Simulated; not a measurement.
## V_O-V_In (0) in a 80-atom cell of In2O3 (R-3c)

One charge state (0) of a complex in In2O3 (R-3c), run in a cell of 80 host atoms with 1 O and 1 In taken out.

Calculated with an electronic-structure code; plane-wave PAW DFT, r2SCAN; relaxation and single points of a defect supercell.

### 1. The starting structure

The cell holds 78 atoms: 31 In and 47 O. Cell: a = 11.607 Å, b = 11.607 Å, c = 11.607 Å, α = 56.7°, β = 56.7°, γ = 56.7°. It derives from In2O3 (space group R-3c). Nearest the centre at fractional (0.601, 0.277, 0.703): O18 at 2.40 Å, O50 at 2.50 Å, In11 at 2.59 Å, O54 at 2.61 Å, O55 at 2.61 Å, In72 at 2.77 Å, In12 at 3.07 Å, O6 at 3.10 Å.

As a file:

```xyz
78
Lattice="5.5087 3.1804 9.7090 -5.5087 3.1804 9.7090 0.0000 -6.3609 9.7090" Properties=species:S:1:pos:R:3 pbc="T T T"
In    0.0000    0.0000    9.3634
In    0.0000    0.0000   12.4819
In    0.0000    0.0000    5.2001
In    0.0000    0.0000    2.0816
O    -1.9374   -0.1753    6.0681
O     0.8169    1.7655    6.0681
O     1.1205   -1.5902    6.0681
O     1.9374    0.1753    8.4954
O    -1.1205    1.5902    8.4954
O    -0.8169   -1.7655    8.4954
In    0.0000   -3.1804   14.2179
In    0.0000   -3.1804   17.3364
In    0.0000   -3.1804   10.0546
In    0.0000   -3.1804    6.9361
O    -1.9374   -3.3557   10.9226
O     0.8169   -1.4149   10.9226
O     1.1205   -4.7707   10.9226
O     1.9374   -3.0052   13.3499
O    -1.1205   -1.5902   13.3499
O    -0.8169   -4.9460   13.3499
In   -2.7543    1.5902   14.2179
In   -2.7543    1.5902   17.3364
In   -2.7543    1.5902   10.0546
In   -2.7543    1.5902    6.9361
O    -4.6918    1.4149   10.9226
O    -1.9374    3.3557   10.9226
O    -1.6338    0.0000   10.9226
O    -0.8169    1.7655   13.3499
O    -3.8749    3.1804   13.3499
O    -3.5713   -0.1753   13.3499
In   -2.7543   -1.5902   19.0724
In   -2.7543   -1.5902   22.1909
In   -2.7543   -1.5902   14.9091
In   -2.7543   -1.5902   11.7906
O    -4.6918   -1.7655   15.7771
O    -1.9374    0.1753   15.7771
O    -1.6338   -3.1804   15.7771
O    -0.8169   -1.4149   18.2044
O    -3.8749    0.0000   18.2044
O    -3.5713   -3.3557   18.2044
In    2.7543    1.5902   14.2179
In    2.7543    1.5902   17.3364
In    2.7543    1.5902   10.0546
In    2.7543    1.5902    6.9361
O     0.8169    1.4149   10.9226
O     3.5713    3.3557   10.9226
O     3.8749    0.0000   10.9226
O     4.6918    1.7655   13.3499
O     1.6338    3.1804   13.3499
O     1.9374   -0.1753   13.3499
In    2.7543   -1.5902   19.0724
In    2.7543   -1.5902   22.1909
In    2.7543   -1.5902   11.7906
O     3.5713    0.1753   15.7771
O     3.8749   -3.1804   15.7771
O     4.6918   -1.4149   18.2044
O     1.6338    0.0000   18.2044
O     1.9374   -3.3557   18.2044
In    0.0000    3.1804   19.0724
In    0.0000    3.1804   22.1909
In    0.0000    3.1804   14.9091
In    0.0000    3.1804   11.7906
O    -1.9374    3.0052   15.7771
O     0.8169    4.9460   15.7771
O     1.1205    1.5902   15.7771
O     1.9374    3.3557   18.2044
O    -1.1205    4.7707   18.2044
O    -0.8169    1.4149   18.2044
In    0.0000    0.0000   23.9269
In    0.0000    0.0000   27.0454
In    0.0000    0.0000   19.7636
In    0.0000    0.0000   16.6451
O    -1.9374   -0.1753   20.6316
O     0.8169    1.7655   20.6316
O     1.1205   -1.5902   20.6316
O     1.9374    0.1753   23.0589
O    -1.1205    1.5902   23.0589
O    -0.8169   -1.7655   23.0589
```

The host's dielectric constants go in as inputs: (5.22, 5.22, 4.98) for the electrons alone, (12.14, 12.14, 15.15) with the ions, computed on the host (DFPT, PBEsol, on the r2SCAN cell), and a cell off the functional's own equilibrium shifts the ionic part.

The cell's shortest repeat is 11.0 Å.

The total moment is held at 1 μB.

### 2. Geometry, r2SCAN

Each atom starts 0.05 Å or so off its site in a random direction. Forces are taken at one point at (¼, ¼, ¼). The electron count is odd, so at least one spin is unpaired; this run locks the moment at 1 μB.

The input, q0_M1.relax/input.yaml:

```yaml
crystal:
  lattice:
    - [2.75434774, 1.59022343, 4.85449674]
    - [-2.75434774, 1.59022343, 4.85449674]
    - [0.0, -3.1804468, 4.85449676]
  atoms:
    - { symbol: In, position: [0.64293421, 0.64293421, 0.64293421] }
    - { symbol: In, position: [0.85706579, 0.85706579, 0.85706579] }
    - { symbol: In, position: [0.35706579, 0.35706579, 0.35706579] }
    - { symbol: In, position: [0.14293421, 0.14293421, 0.14293421] }
    - { symbol: O, position: [0.04658888, 0.75, 0.45341112] }
    - { symbol: O, position: [0.75, 0.45341112, 0.04658888] }
    - { symbol: O, position: [0.45341112, 0.04658888, 0.75] }
    - { symbol: O, position: [0.95341112, 0.25, 0.54658888] }
    - { symbol: O, position: [0.54658888, 0.95341112, 0.25] }
    - { symbol: O, position: [0.25, 0.54658888, 0.95341112] }
  supercell: [2, 2, 2]
  defects: [{ vacancy: 54 }, { vacancy: 52 }]
basis:
  ecutwfc: 500
  xc_grid: 2
hamiltonian:
  xc: r2scan
  pseudopotentials: { kind: paw, paw: { folder: soft_1 } }
kpoints:
  mp_grid: { grid: [1, 1, 1], shift: [0.25, 0.25, 0.25] }
magnetization:
  spin_polarized: true
  initial_magnetization: 1
  spin_locking: { lock_magnetization: hard }
scf:
  occupations: { method: fixed }
  max_iter: 100
output:
  forces: true
  charged_corrections:
    epsilon: [5.22, 5.22, 4.98]
    static_epsilon: [12.14, 12.14, 15.15]
    defect_position: [0.600914, 0.276766, 0.702619]
relax:
  f_tol: 0.02
  max_steps: 80
  random_displacement: { amplitude: 0.05, seed: 1982 }
checkpoint:
  write: "../q0_M1.relax.run"
  compress: false
  write_wavefunctions: true
  write_every: 100000
```

Command:

```bash
dft run input.yaml --threads 9 --pin off --max-ram 37683MiB --backend cuda --events-out ev --progress --plain --runs-dir out
```

Numbers of over 12 decimals in the logs are rounded to 6 here.

The log of the run:

```text
[... repeated set-up lines and file paths are left out, and long positions are rounded to six places ...]
Warning: This run holds its total moment fixed (magnetization.spin_locking.lock_magnetization: hard) and mixes its density by anderson or broyden (scf.mixing.algorithm, typed or taken by auto). [...]
Engine: dft, x86_64-unknown-linux-gnu
Pseudopotentials: kind: paw
Pseudopotential: In, paw, valence charge 13, recommended cutoff 500 eV (meta_gga), soft_1/In.paw
Pseudopotential: O, paw, valence charge 6, recommended cutoff 500 eV (meta_gga), soft_1/O.paw
Functional definition: r2SCAN
  parameter k0 = 0.174
  parameter k1 = 0.065
  parameter a1 = 4.9479
  exchange = r2scan_x(k0 = k0, k1 = k1, a1 = a1)
  correlation = r2scan_c
device memory: the entry about to start is reckoned to put 8.7 GiB on a device that reports 50.3 GiB free
GPU FFT provider: cuFFT
GPU libraries: cuBLAS 13.8.2, cuFFT 12.4.0, cuSOLVER 12.3.4
Crystal: 78 atoms, lattice volume = 1020.616 Å³
Basis set: ecut = 500 eV, 25859 PW (Γ), exchange–correlation on 180×180×180 points (8 copies of the dense FFT grid, shifted against one another)
Bands: 421, of which v1, the nominal top of the filled ones, is band 343 counted from 1 (342 counted from 0)
Symmetry: 1 space group operations
k-points: 1
Non-local potential: In, projectors of the file, l = 0: 2, l = 1: 2, l = 2: 2, l = 3: 1
Non-local potential: O, projectors of the file, l = 0: 2, l = 1: 2, l = 2: 1
PAW form: soft (Blöchl's): semilocal exchange-correlation on the pseudo side does not see the compensation charge
PAW frozen core: In, regenerated for the run's functional (the file was generated under x = pbe(κ = 0.804, μ = 0.219515), c = pbe(β = 0.066725))
PAW frozen core: O, regenerated for the run's functional (the file was generated under x = pbe(κ = 0.804, μ = 0.219515), c = pbe(β = 0.066725))
PAW one-centre angular grid: In, 590 points (default); XC on 160 Gauss nodes
PAW one-centre angular grid: O, 302 points (default); XC on 160 Gauss nodes
Initial density: superposition of atomic densities (chi_scale 0.1, normalization cell, long waves kept (reshape's long-wave potential 0.31 eV rms))
Starting moments: Σ|m| = 1 μB on 78 of 78 sites
Initial wavefunctions: pseudopotential atomic-orbital guess
GPU buffer pool allocated for 729000 grid points (all kernels)
GPU transforms: local potential and band sums: pruned to the plane-wave sphere, on 90×90×90
Functional: x = r2scan, c = r2scan; τ floored in thin density (d = 2e-4 eV/Å³)
SCF iter   1: F=—  HF=-200708.327693 eV  |F-HF|=—  |Δ(HF+E_count)|=         —  Δρ=3.83e-2 (↑3.60e-2 ↓3.83e-2)  dr2=4.16e1  dr2_τ=9.13e-1  dr2_m=3.63e-1  M=1.000 μB ∫|m|=1.098 μB  β_m=1.20  ethr=3.10e-3  ⟨swp⟩=5.0  Hψ=2432  notcnv=0  defer=152
preconditioner: auto → Resta (q_TF=auto, 2.553 Å⁻¹)  ε∞=4.0  [insulator: Δε(μ)=0.067 eV  Ē_g=17.592 eV  n_scr=294 (ndim 8)  ℏωp=30.4 eV  f_vac=0.010  ε∞_Penn≈4.0]
spin=Collinear: Resta preconditioning applied to the charge; magnetization (m = ρ↑ − ρ↓) channel mixes plain (no charge-response kernel on spin).
SCF iter   2: F=—  HF=-200704.935207 eV  |F-HF|=—  |Δ(HF+E_count)|=    3.39e0  Δρ=2.56e-2 (↑2.56e-2 ↓2.56e-2)  dr2=1.94e1  dr2_τ=1.22e-1  dr2_m=1.77e-2  M=1.000 μB ∫|m|=1.232 μB  β_m=1.20  ethr=3.10e-3  ⟨swp⟩=2.0  Hψ=1518  notcnv=0  defer=153  κ⁻¹=1.0e0(r=1)
SCF iter   3: F=—  HF=-200703.117272 eV  |F-HF|=—  |Δ(HF+E_count)|=    1.82e0  Δρ=2.23e-2 (↑1.05e-2 ↓2.23e-2)  dr2=8.47e0  dr2_τ=1.36e-1  dr2_m=9.12e-1  M=1.000 μB ∫|m|=1.381 μB  β_m=1.20  ethr=2.83e-3  ⟨swp⟩=2.5  Hψ=1339  notcnv=0  defer=153  κ⁻¹=1.4e-1(r=2)
SCF iter   4: F=—  HF=-200702.990614 eV  |F-HF|=—  |Δ(HF+E_count)|=   1.27e-1  Δρ=1.45e-2 (↑8.97e-3 ↓1.45e-2)  dr2=4.80e0  dr2_τ=5.02e-2  dr2_m=2.22e-1  M=1.000 μB ∫|m|=1.321 μB  β_m=1.20  ethr=1.24e-3  ⟨swp⟩=2.0  Hψ=1412  notcnv=0  defer=153  κ⁻¹=3.3e-2(r=3)
SCF iter   5: F=—  HF=-200702.903849 eV  |F-HF|=—  |Δ(HF+E_count)|=   8.68e-2  Δρ=1.76e-2 (↑4.72e-3 ↓1.76e-2)  dr2=4.09e0  dr2_τ=9.87e-2  dr2_m=7.23e-1  M=1.000 μB ∫|m|=1.374 μB  β_m=1.20  ethr=7.00e-4  ⟨swp⟩=2.5  Hψ=1450  notcnv=0  defer=153  κ⁻¹=5.4e-3(r=4)
SCF iter   6: F=—  HF=-200702.879474 eV  |F-HF|=—  |Δ(HF+E_count)|=   2.44e-2  Δρ=1.10e-2 (↑2.98e-3 ↓1.10e-2)  dr2=1.84e0  dr2_τ=3.10e-2  dr2_m=2.50e-1  M=1.000 μB ∫|m|=1.324 μB  β_m=1.20  ethr=5.97e-4  ⟨swp⟩=2.0  Hψ=1418  notcnv=0  defer=153  κ⁻¹=4.5e-3(r=5)
SCF iter   7: F=—  HF=-200702.865163 eV  |F-HF|=—  |Δ(HF+E_count)|=   1.43e-2  Δρ=9.58e-3 (↑2.86e-3 ↓9.58e-3)  dr2=1.52e0  dr2_τ=2.22e-2  dr2_m=1.76e-1  M=1.000 μB ∫|m|=1.317 μB  β_m=1.20  ethr=2.69e-4  ⟨swp⟩=1.5  Hψ=806  notcnv=0  defer=150  κ⁻¹=1.8e-4(r=6)
SCF iter   8: F=—  HF=-200702.813063 eV  |F-HF|=—  |Δ(HF+E_count)|=   5.21e-2  Δρ=3.04e-3 (↑2.12e-3 ↓3.04e-3)  dr2=1.66e-1  dr2_τ=3.29e-3  dr2_m=1.53e-2  M=1.000 μB ∫|m|=1.306 μB  β_m=1.20  ethr=2.22e-4  ⟨swp⟩=2.0  Hψ=1010  notcnv=0  defer=153  κ⁻¹=5.4e-5(r=7)
SCF iter   9: F=—  HF=-200702.849985 eV  |F-HF|=—  |Δ(HF+E_count)|=   3.69e-2  Δρ=7.55e-3 (↑1.15e-3 ↓7.55e-3)  dr2=8.23e-1  dr2_τ=1.37e-2  dr2_m=1.31e-1  M=1.000 μB ∫|m|=1.336 μB  β_m=1.20  ethr=2.43e-5  ⟨swp⟩=2.5  Hψ=1411  notcnv=0  defer=153  κ⁻¹=4.3e-5(r=8)
SCF iter  10: F=—  HF=-200702.862226 eV  |F-HF|=—  |Δ(HF+E_count)|=   1.22e-2  Δρ=4.11e-3 (↑7.34e-4 ↓4.11e-3)  dr2=2.74e-1  dr2_τ=3.99e-3  dr2_m=3.68e-2  M=1.000 μB ∫|m|=1.342 μB  β_m=1.20  ethr=2.43e-5  ⟨swp⟩=2.0  Hψ=1297  notcnv=0  defer=153  κ⁻¹=3.8e-5(r=8)
SCF iter  11: F=—  HF=-200702.859238 eV  |F-HF|=—  |Δ(HF+E_count)|=   2.99e-3  Δρ=3.42e-3 (↑4.75e-4 ↓3.42e-3)  dr2=1.67e-1  dr2_τ=2.56e-3  dr2_m=2.67e-2  M=1.000 μB ∫|m|=1.322 μB  β_m=1.20  ethr=2.43e-5  ⟨swp⟩=2.0  Hψ=1121  notcnv=0  defer=153  κ⁻¹=6.3e-5(r=8)
SCF iter  12: F=—  HF=-200702.864235 eV  |F-HF|=—  |Δ(HF+E_count)|=   5.00e-3  Δρ=2.62e-3 (↑2.99e-4 ↓2.62e-3)  dr2=1.02e-1  dr2_τ=1.58e-3  dr2_m=1.58e-2  M=1.000 μB ∫|m|=1.331 μB  β_m=1.20  ethr=2.43e-5  ⟨swp⟩=2.0  Hψ=1005  notcnv=0  defer=149  κ⁻¹=5.1e-5(r=8)
SCF iter  13: F=—  HF=-200702.864655 eV  |F-HF|=—  |Δ(HF+E_count)|=   4.21e-4  Δρ=1.01e-3 (↑2.31e-4 ↓1.01e-3)  dr2=1.61e-2  dr2_τ=2.53e-4  dr2_m=2.34e-3  M=1.000 μB ∫|m|=1.329 μB  β_m=1.20  ethr=1.49e-5  ⟨swp⟩=2.0  Hψ=1002  notcnv=0  defer=152  κ⁻¹=1.0e-4(r=8)
SCF iter  14: F=—  HF=-200702.867159 eV  |F-HF|=—  |Δ(HF+E_count)|=   2.50e-3  Δρ=1.60e-3 (↑1.50e-4 ↓1.60e-3)  dr2=3.68e-2  dr2_τ=5.78e-4  dr2_m=5.83e-3  M=1.000 μB ∫|m|=1.325 μB  β_m=1.20  ethr=2.35e-6  ⟨swp⟩=2.0  Hψ=1004  notcnv=0  defer=148  κ⁻¹=9.8e-5(r=8)
[...]
SCF iter   2: F=—  HF=-200706.093272 eV  |F-HF|=—  |Δ(HF+E_count)|=   5.69e-4  Δρ=3.32e-4 (↑2.26e-4 ↓3.32e-4)  dr2=4.40e-3  dr2_τ=1.56e-5  dr2_m=5.10e-5  M=1.000 μB ∫|m|=1.224 μB  β_m=1.20  ethr=1.09e-6  ⟨swp⟩=2.0  Hψ=1558  notcnv=0  defer=153  κ⁻¹=1.0e0(r=1)
SCF iter   3: F=—  HF=-200706.096390 eV  |F-HF|=—  |Δ(HF+E_count)|=   3.12e-3  Δρ=1.36e-3 (↑1.80e-4 ↓1.36e-3)  dr2=2.35e-2  dr2_τ=5.68e-4  dr2_m=4.72e-3  M=1.000 μB ∫|m|=1.225 μB  β_m=1.20  ethr=6.42e-7  ⟨swp⟩=2.0  Hψ=1331  notcnv=0  defer=150  κ⁻¹=3.8e-2(r=2)
SCF iter   4: F=—  HF=-200706.098660 eV  |F-HF|=—  |Δ(HF+E_count)|=   2.27e-3  Δρ=6.68e-4 (↑9.54e-5 ↓6.68e-4)  dr2=6.62e-3  dr2_τ=1.18e-4  dr2_m=1.01e-3  M=1.000 μB ∫|m|=1.225 μB  β_m=1.20  ethr=6.42e-7  ⟨swp⟩=2.0  Hψ=1332  notcnv=0  defer=149  κ⁻¹=3.0e-3(r=3)
SCF iter   5: F=—  HF=-200706.100812 eV  |F-HF|=—  |Δ(HF+E_count)|=   2.15e-3  Δρ=1.45e-4 (↑6.04e-5 ↓1.45e-4)  dr2=3.67e-4  dr2_τ=5.67e-6  dr2_m=4.18e-5  M=1.000 μB ∫|m|=1.224 μB  β_m=1.20  ethr=6.42e-7  ⟨swp⟩=2.0  Hψ=1327  notcnv=0  defer=149  κ⁻¹=4.5e-4(r=4)
SCF iter   6: F=—  HF=-200706.093564 eV  |F-HF|=—  |Δ(HF+E_count)|=   7.25e-3  Δρ=2.06e-5 (↑1.65e-5 ↓2.06e-5)  dr2=1.57e-5  dr2_τ=1.74e-7  dr2_m=4.26e-7  M=1.000 μB ∫|m|=1.224 μB  β_m=1.20  ethr=5.36e-8  ⟨swp⟩=2.5  Hψ=1245  notcnv=0  defer=149  κ⁻¹=2.3e-5(r=5)
SCF iter   7: F=—  HF=-200706.096640 eV  |F-HF|=—  |Δ(HF+E_count)|=   3.08e-3  Δρ=9.05e-6 (↑8.82e-6 ↓9.05e-6)  dr2=4.49e-6  dr2_τ=3.11e-8  dr2_m=1.26e-8  M=1.000 μB ∫|m|=1.224 μB  β_m=1.20  ethr=2.29e-9  ⟨swp⟩=2.5  Hψ=1060  notcnv=0  defer=149  κ⁻¹=8.9e-6(r=6)
SCF iter   8: F=—  HF=-200706.096640 eV  |F-HF|=—  |Δ(HF+E_count)|=   4.22e-7  Δρ=3.23e-6 (↑3.23e-6 ↓3.21e-6)  dr2=5.02e-7  dr2_τ=7.51e-9  dr2_m=1.03e-8  M=1.000 μB ∫|m|=1.224 μB  β_m=1.20  ethr=6.55e-10  ⟨swp⟩=2.5  Hψ=1290  notcnv=0  defer=149  κ⁻¹=4.8e-6(r=7)
SCF iter   9: F=—  HF=-200706.096640 eV  |F-HF|=—  |Δ(HF+E_count)|=   2.17e-8  Δρ=2.72e-6 (↑1.70e-6 ↓2.72e-6)  dr2=1.68e-7  dr2_τ=2.51e-9  dr2_m=1.04e-8  M=1.000 μB ∫|m|=1.224 μB  β_m=1.20  ethr=7.33e-11  ⟨swp⟩=2.0  Hψ=1292  notcnv=0  defer=149  κ⁻¹=7.3e-7(r=8)
SCF iter  10: F=-200706.096640 eV  HF=-200706.096640 eV  |F-HF|=6.53e-8  |Δ(HF+E_count)|=   1.13e-7  Δρ=1.24e-6 (↑1.13e-6 ↓1.24e-6)  dr2=4.40e-8  dr2_τ=7.18e-10  dr2_m=1.11e-9  M=1.000 μB ∫|m|=1.224 μB  ethr=1.46e-11  ⟨swp⟩=3.0  Hψ=2127  notcnv=0
SCF 6 converged in 10 iterations: F = -200706.096640 eV  dr2 = 4.40e-8
relax step   6: F+E_penalty+E_count = -200706.09664044 eV  Δ(F+E_penalty+E_count) = -7.208e-4 eV  max|allowed force component| = 1.658e-2 eV/Å  Δτ_max = 0.0043 Å  (10 SCF iters, accepted)
NSCF: frozen V_eff on 1 k-points
the band table was solved once a step of the walk had ended and its energy, with any forces and stress, was formed, with the checks that follow a solve (4153 applications of the Hamiltonian). They found nothing against the state; [...]
iter 1 solved again at ethr=6.53e-12 eV; its pass at ethr=3.10e-3 eV (dr2=4.47e-8 eV) is discarded
SCF iter   1: F=—  HF=-200706.096640 eV  |F-HF|=—  |Δ(HF+E_count)|=         —  Δρ=1.24e-6 (↑1.13e-6 ↓1.24e-6)  dr2=4.40e-8  dr2_τ=7.18e-10  dr2_m=1.10e-9  M=1.000 μB ∫|m|=1.224 μB  β_m=1.20  ethr=6.53e-12  ⟨swp⟩=2.0  Hψ=3027  notcnv=0
SCF iter   2: F=-200706.096640 eV  HF=-200706.096640 eV  |F-HF|=3.50e-8  |Δ(HF+E_count)|=   3.78e-8  Δρ=8.64e-7 (↑8.63e-7 ↓8.64e-7)  dr2=2.67e-8  dr2_τ=2.93e-10  dr2_m=1.83e-11  M=1.000 μB ∫|m|=1.224 μB  ethr=6.43e-12  ⟨swp⟩=2.5  Hψ=1536  notcnv=0
SCF 7 converged in 2 iterations: F = -200706.096640 eV  dr2 = 2.67e-8
NSCF: frozen V_eff on 1 k-points
the band table was solved once a step of the walk had ended and its energy, with any forces and stress, was formed, with the checks that follow a solve (3137 applications of the Hamiltonian). They found nothing against the state; [...]
SCF converged after 2 iterations
Stability not checked: this state was not tested for a lower state beside it, because the mixer in use, unlike msr1, does not test its closes by its own steps (another_mixer; see scf.mixing.algorithm and scf.lower_state_search)
Magnetization: 1.0000 μB (343.0000 up, 342.0000 down)
Absolute magnetization: 1.2286 μB (∫|ρ↑−ρ↓|, with the PAW one-centre terms)
Spin contamination: 0.0103 ħ² per cell (⟨S²⟩ above its minimum at these occupations)
Per-site moments (μB) at R_I (Å): [(0.000118153, 0.868491), (7.294458450935063e-5, 0.843491), (-0.000161992, 0.876323), [... 75 left out ...]
Free energy (F): -200706.096640 eV
Harris-Foulkes:  -200706.096640 eV  (|F-HF|=3.50e-8)
Internal energy: -200706.096640 eV  (E = F + TS)
E sigma→0 (E₀):  -200706.096640 eV
Fermi energy:    8.402568 (↑ 8.311916, ↓ 8.402568) eV
--- Per-component energies (eV) ---
  E_band       = -512.217003
  E_kinetic    = 14810.531851
  E_local      = -46879.712443  (includes V_loc(G=0)·N_el)
  E_nonlocal   = 12679.905177
  E_hartree    = 18634.791914
  E_xc         = -7358.704439
  E_vxc        = -7650.150597  (∫ρ·V_xc dr)
  E_paw        = -139210.163919  (= ΣΔE_a)
  E_vpaw       = -11236.792996  (= ΣTr[D̂ρ^β])
  E_aug_tail   = 0.009262  (compensation charges beyond the density's cutoff)
  E_vtau       = 494.408619  (kinetic-family band-sum trace: ∫τ·v_τ [+ j·A + Jᵃ·Aᵃ] dr)
  E_ewald      = -53411.184848
  E_core_change = 28.430804  (= ΣΔE_core)
  E_smearing   = -0.000000  (= −TS)
  E_closure    = 0.000000  (closes the sum)
  Σ components = -200706.096640   (vs F -200706.096640, Δ=0.00e0)
--- Forces (eV/Å), atoms counted from 1 ---
  atom   1  In     0.00343912     0.00061667     0.00649342
  atom   2  In     0.00212833    -0.00065546     0.00448947
  [... 3 atoms left out ...]
  atom   6  O     -0.00409071    -0.00296576     0.00122946
  [... 4 atoms left out ...]
  atom  11  In     0.00203603    -0.00097456    -0.00588818
  atom  12  In     0.00104932    -0.00134112    -0.00222371
  [... 5 atoms left out ...]
  atom  18  O     -0.00176168    -0.00444477    -0.00482233
  [... 31 atoms left out ...]
  atom  50  O     -0.00306274    -0.00014635     0.00060999
  [... 3 atoms left out ...]
  atom  54  O     -0.00072355    -0.00105827    -0.00143303
  atom  55  O      0.00559208    -0.00366042     0.00550879
  [... 1 atom left out ...]
  atom  57  O     -0.00045010     0.00039761    -0.00401460
  [... 14 atoms left out ...]
  atom  72  In    -0.00415362     0.00085992     0.00139500
  [... 4 atoms left out ...]
  atom  77  O      0.00333134     0.00738747    -0.00822487
  [... 1 atom left out ...]
  max |Σ_I F_I| component: 4.18e-4 eV/Å
--- Band table (eV) ---
  k-point 0 ↑: bands = ["-10.4759", "-10.2295", "-10.1902", "-10.1257", [... 413 left out ...] "19.1586", "19.2618", "19.3004", "19.4681"]
  k-point 0 ↓: bands = ["-10.4514", "-10.2179", "-10.1796", "-10.0813", [... 413 left out ...] "19.1755", "19.2685", "19.3073", "19.4742"]
--- Relaxed structure (6 steps of the walk, 6 accepted, 0 SCFs on fresh bases) ---
  F+E_penalty+E_count = -200706.09664044 eV   max|allowed force component| = 1.658e-2 eV/Å
  atoms:
    - { symbol: In, position: [0.320963, 0.319478, 0.327823] }
    - { symbol: In, position: [0.426699, 0.431331, 0.425932] }
    [... 3 atoms left out ...]
    - { symbol: O, position: [0.377638, 0.230871, 0.015146] }
    [... 4 atoms left out ...]
    - { symbol: In, position: [0.314899, 0.310451, 0.826741] }
    - { symbol: In, position: [0.421737, 0.430246, 0.944454] }
    [... 5 atoms left out ...]
    - { symbol: O, position: [0.461866, 0.121740, 0.782400] }
    [... 31 atoms left out ...]
    - { symbol: O, position: [0.616736, 0.282882, 0.469499] }
    [... 3 atoms left out ...]
    - { symbol: O, position: [0.890287, 0.232055, 0.507984] }
    - { symbol: O, position: [0.735103, 0.008426, 0.886577] }
    [... 1 atom left out ...]
    - { symbol: O, position: [0.769591, 0.478090, 0.624102] }
    [... 14 atoms left out ...]
    - { symbol: In, position: [0.578758, 0.590005, 0.558418] }
    [... 4 atoms left out ...]
    - { symbol: O, position: [0.778950, 0.957444, 0.621207] }
    [... 1 atom left out ...]
```

Elapsed: 24 s, on 1 × NVIDIA H100 80GB HBM3 with 9 threads of AMD EPYC 7R13 (Zen 3), shared host; peak memory 2.9 GiB; 47 s of CPU time.

The steps of the relaxation:

| step | energy less that of the first step (eV) | largest force component (eV/Å) |
| --- | --- | --- |
| 1 | 0.0000 | 2.4391 |
| 2 | -2.7756 | 1.1540 |
| 3 | -3.2075 | 0.1755 |
| 4 | -3.2302 | 0.1137 |
| 5 | -3.2352 | 0.0449 |
| 6 | -3.2360 | 0.0166 |

The atoms that moved most (Å, from the sites as typed, ahead of the random displacement):

| atom | dx | dy | dz | length |
| --- | --- | --- | --- | --- |
| In53 | -0.007 | 0.002 | 0.233 | 0.233 |
| O77 | 0.137 | -0.018 | -0.168 | 0.217 |
| In72 | -0.062 | 0.166 | 0.125 | 0.217 |
| O54 | 0.054 | 0.164 | 0.053 | 0.181 |
| O55 | 0.128 | -0.093 | 0.051 | 0.166 |
| In12 | -0.047 | -0.116 | 0.106 | 0.165 |
| O18 | -0.064 | -0.114 | -0.086 | 0.157 |
| In11 | 0.024 | -0.088 | -0.118 | 0.150 |

The largest force component ends at 0.0166 eV/Å, within the tolerance of 0.02 eV/Å. The energy fell by 3.24 eV, counted from the randomly displaced start.

The atoms nearest to the centre after the run:

| atom | distance (Å) |
| --- | --- |
| O18 | 2.533 |
| O50 | 2.572 |
| In11 | 2.681 |
| O54 | 2.773 |
| O55 | 2.775 |
| In72 | 2.974 |
| O6 | 3.037 |
| In12 | 3.223 |
| O58 | 3.227 |

(Continued in part 2 of 2.)

[Logs are printed without paths, hosts, clocks, repeated set-up lines and the standing remarks that a program may print on its own settings, such as how far it seeks lower states.]

[Hosts, paths, dates, database ids (printed as entryN), source tags and the programs' standing remarks are cut or masked in the printed files.]

[A defect's name tells the site on which it was built; relaxed atoms can leave that site.]

[For some hosts the program warned that the k-mesh of the response run may be too coarse for force constants and the static dielectric constant; such warnings are not shown here.]
